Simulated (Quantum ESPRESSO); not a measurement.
**CdS (Greenockite): the gap against the share of exact exchange**

Aim: the gap of CdS (Greenockite) for a series of mixing parameters, and the slope.

Method: DFT PBE, scalar-relativistic, plane waves, PseudoDojo norm-conserving pseudopotentials, table sr-pbe-0.4.1-standard, in the first sound run; inputs show where later runs differ, in Quantum ESPRESSO 7.5.

Report form: the programs' logs are mostly left out.

The database entry behind the starting cell differs from later determinations by our own check (about 0.35 % long), so it need not match the best structure at ambient conditions.

**1. Set-up**

Symmetry: P6_3mc, No. 186, hexagonal system. Conventional cell: a = 4.150 Å, b = 4.150 Å, c = 6.737 Å, α = 90.00°, β = 90.00°, γ = 120.00°. Cd has 4 S at 2.53 to 2.54 Å nearest. Nearest to S lie 4 Cd at 2.53 to 2.54 Å. Farther neighbours and most contacts between anions are not listed.

**2. Ground state**

The semilocal ground state, on a finer mesh, as the point of departure.

scf.in

```
&CONTROL
  calculation = 'scf'
  prefix      = 'x'
  outdir      = './tmp'
  pseudo_dir  = './pseudo'
  tprnfor     = .true.
  tstress     = .true.
/
&SYSTEM
  ibrav       = 0
  nat         = 4
  ntyp        = 2
  ecutwfc     = 102.0
  occupations = 'fixed'
  nbnd        = 28
/
&ELECTRONS
  conv_thr         = 1.0d-12
  mixing_beta      = 0.7
  electron_maxstep = 100
/
ATOMIC_SPECIES
 Cd    112.4140  Cd.upf
 S      32.0600  S.upf
CELL_PARAMETERS angstrom
     4.150000000    0.000000000    0.000000000
    -2.075000000    3.594005000    0.000000000
     0.000000000    0.000000000    6.737000000
ATOMIC_POSITIONS crystal
 Cd     0.333333000   0.666667000   0.000000000
 Cd     0.666667000   0.333333000   0.500000000
 S      0.333333000   0.666667000   0.375000000
 S      0.666667000   0.333333000   0.875000000
K_POINTS automatic
 9 9 4 0 0 0
```

On the command line:

```sh
> OMP_NUM_THREADS=1 mpirun -n 4 pw.x -nk 4 -in scf.in > scf.out
```

Elapsed: 46 s, on 4 MPI ranks of Intel Xeon Platinum 8559C (Emerald Rapids), shared host; peak memory 0.2 GiB; 3 min of CPU time.

Numbers from this step:

* free energy: -10145.3681 eV
* energy per atom: -2536.3420 eV
* volume per atom: 25.12 Å³
* pressure: 2.107 GPa
* gap on the ground-state mesh: 1.196 eV

Force by atom:

| atom | x (eV/Å) | y (eV/Å) | z (eV/Å) | size |
| --- | --- | --- | --- | --- |
| Cd1 | 0.0000 | 0.0000 | -0.0684 | 0.0684 |
| Cd2 | 0.0000 | 0.0000 | -0.0684 | 0.0684 |
| S3 | 0.0000 | 0.0000 | 0.0684 | 0.0684 |
| S4 | 0.0000 | 0.0000 | 0.0684 | 0.0684 |

At this level the gap is 1.20 eV on the k-mesh of the self-consistent run, which can miss the band edges.

**3. Hybrid run, α = 0.01**

A share α of the semilocal exchange (in the screened form, of its short-range part) is replaced by exact exchange; cell, mesh and files are the same in all hybrid runs, which are listed by α.

This step: DFT HSE-type hybrid, scalar-relativistic, plane waves, PseudoDojo norm-conserving pseudopotentials, table sr-pbe-0.4.1-standard (Quantum ESPRESSO 7.5).

Edit scf.in of step 2 so:

```diff
@@ -5,15 +5,21 @@
   pseudo_dir  = './pseudo'
-  tprnfor     = .true.
-  tstress     = .true.
+  tprnfor     = .false.
+  tstress     = .false.
 /
 &SYSTEM
-  ibrav       = 0
-  nat         = 4
-  ntyp        = 2
-  ecutwfc     = 102.0
-  occupations = 'fixed'
-  nbnd        = 28
+  ibrav        = 0
+  nat          = 4
+  ntyp         = 2
+  ecutwfc      = 102.0
+  input_dft    = 'hse'
+  occupations  = 'fixed'
+  nbnd         = 28
+  nqx1         = 3
+  nqx2         = 3
+  nqx3         = 1
+  ecutfock     = 153
+  exx_fraction = 0.01
 /
 &ELECTRONS
-  conv_thr         = 1.0d-12
+  conv_thr         = 1.0d-08
   mixing_beta      = 0.7
@@ -34,2 +40,2 @@
 K_POINTS automatic
- 9 9 4 0 0 0
+ 6 6 2 0 0 0
```

Wall time 93 s (4 MPI ranks); peak memory 1.9 GiB; 6.2 min of CPU time.

Numbers from this step:

* free energy: -10140.5051 eV
* energy per atom: -2535.1263 eV
* gap on the mesh of this run: 1.238 eV

At α = 0.01 the gap is 1.238 eV.

**4. Hybrid run, α = 0.05**

The geometry of step 3 again, with the exact exchange changed.

Edit scf.in of step 3 so:

```diff
@@ -20,3 +20,3 @@
   ecutfock     = 153
-  exx_fraction = 0.01
+  exx_fraction = 0.05
 /
```

The job ended after 2.6 min (4 MPI ranks; peak memory 1.9 GiB; 10 min of CPU time).

At α = 0.05 the gap is 1.407 eV, +169 meV from α = 0.01.

**5. Hybrid run, α = 0.1**

Against step 4, at the same geometry, the exact exchange changes.

Edit scf.in of step 4 so:

```diff
@@ -20,3 +20,3 @@
   ecutfock     = 153
-  exx_fraction = 0.05
+  exx_fraction = 0.1
 /
```

The job ended after 2.4 min (4 MPI ranks; peak memory 1.9 GiB).

At α = 0.1 the gap is 1.623 eV, +216 meV from α = 0.05.

**6. Hybrid run, α = 0.15**

Against step 5, at the same geometry, the exact exchange changes.

Edit scf.in of step 5 so:

```diff
@@ -20,3 +20,3 @@
   ecutfock     = 153
-  exx_fraction = 0.1
+  exx_fraction = 0.15
 /
```

Wall time 2.9 min (4 MPI ranks); peak memory 1.9 GiB.

At α = 0.15 the gap is 1.844 eV, +221 meV from α = 0.1.

**7. Hybrid run, α = 0.2**

Against step 6, at the same geometry, the exact exchange changes.

Edit scf.in of step 6 so:

```diff
@@ -20,3 +20,3 @@
   ecutfock     = 153
-  exx_fraction = 0.15
+  exx_fraction = 0.2
 /
```

It took 3 min on 4 MPI ranks; peak memory 1.9 GiB.

At α = 0.2 the gap is 2.069 eV, +225 meV from α = 0.15.

**8. Hybrid run, α = 0.25**

The geometry of step 7 again, with the exact exchange changed.

Edit scf.in of step 7 so:

```diff
@@ -20,3 +20,3 @@
   ecutfock     = 153
-  exx_fraction = 0.2
+  exx_fraction = 0.25
 /
```

The job ended after 3.3 min (4 MPI ranks; peak memory 1.9 GiB; 13 min of CPU time).

At α = 0.25 the gap is 2.298 eV, +229 meV from α = 0.2.

**9. Hybrid run, α = 0.3**

Against step 8, at the same geometry, the exact exchange changes.

Edit scf.in of step 8 so:

```diff
@@ -20,3 +20,3 @@
   ecutfock     = 153
-  exx_fraction = 0.25
+  exx_fraction = 0.3
 /
```

Wall time 3.5 min (4 MPI ranks); peak memory 1.9 GiB.

At α = 0.3 the gap is 2.531 eV, +233 meV from α = 0.25.

**10. Hybrid run, α = 0.35**

Against step 9, at the same geometry, the exact exchange changes.

Edit scf.in of step 9 so:

```diff
@@ -20,3 +20,3 @@
   ecutfock     = 153
-  exx_fraction = 0.3
+  exx_fraction = 0.35
 /
```

It took 3.9 min on 4 MPI ranks; peak memory 1.9 GiB.

At α = 0.35 the gap is 2.766 eV, +236 meV from α = 0.3.

**11. Hybrid run, α = 0.4**

Against step 10, at the same geometry, the exact exchange changes.

Edit scf.in of step 10 so:

```diff
@@ -20,3 +20,3 @@
   ecutfock     = 153
-  exx_fraction = 0.35
+  exx_fraction = 0.4
 /
```

Run time: 3.9 min. Hardware: 4 MPI ranks; peak memory 1.9 GiB.

At α = 0.4 the gap is 3.005 eV, +239 meV from α = 0.35.

**12. Hybrid run, α = 0.45**

Against step 11, at the same geometry, the exact exchange changes.

Edit scf.in of step 11 so:

```diff
@@ -20,3 +20,3 @@
   ecutfock     = 153
-  exx_fraction = 0.4
+  exx_fraction = 0.45
 /
```

The job ended after 4.7 min (4 MPI ranks; peak memory 1.9 GiB).

At α = 0.45 the gap is 3.248 eV, +242 meV from α = 0.4.

**13. Results**

| Item | Value |
| --- | --- |
| α = 0.01 | gap 1.238 eV |
| α = 0.05 | gap 1.407 eV |
| α = 0.1 | gap 1.623 eV |
| α = 0.15 | gap 1.844 eV |
| α = 0.2 | gap 2.069 eV |
| α = 0.25 | gap 2.298 eV |
| α = 0.3 | gap 2.531 eV |
| α = 0.35 | gap 2.766 eV |
| α = 0.4 | gap 3.005 eV |
| α = 0.45 | gap 3.248 eV |

What this shows: The gap grows almost linearly with the share α of exact exchange: E_g = 1.17 eV + 4.57 eV · α, with a largest miss of 22 meV. The exchange is screened beyond 1/ω with ω = 0.106 per bohr, so only its short-range part is mixed in. The gap is read on the 6×6×2 mesh, with exchange summed on 3×3×1 points; an extremum off the mesh would lower it, and a coarse exchange sum shifts gap and slope. Total energies of these runs are not comparable with the semilocal one. The pseudopotentials and their core corrections were made with PBE. Spin–orbit coupling is left out.

[Launcher and loader lines and one remark on files are left out of these logs.]

[Logs are printed without paths, hosts, clocks, repeated set-up lines and the standing remarks that a program may print on its own settings, such as how far it seeks lower states.]

[Hosts, paths, dates, database ids (printed as entryN), source tags and the programs' standing remarks are cut or masked in the printed files.]
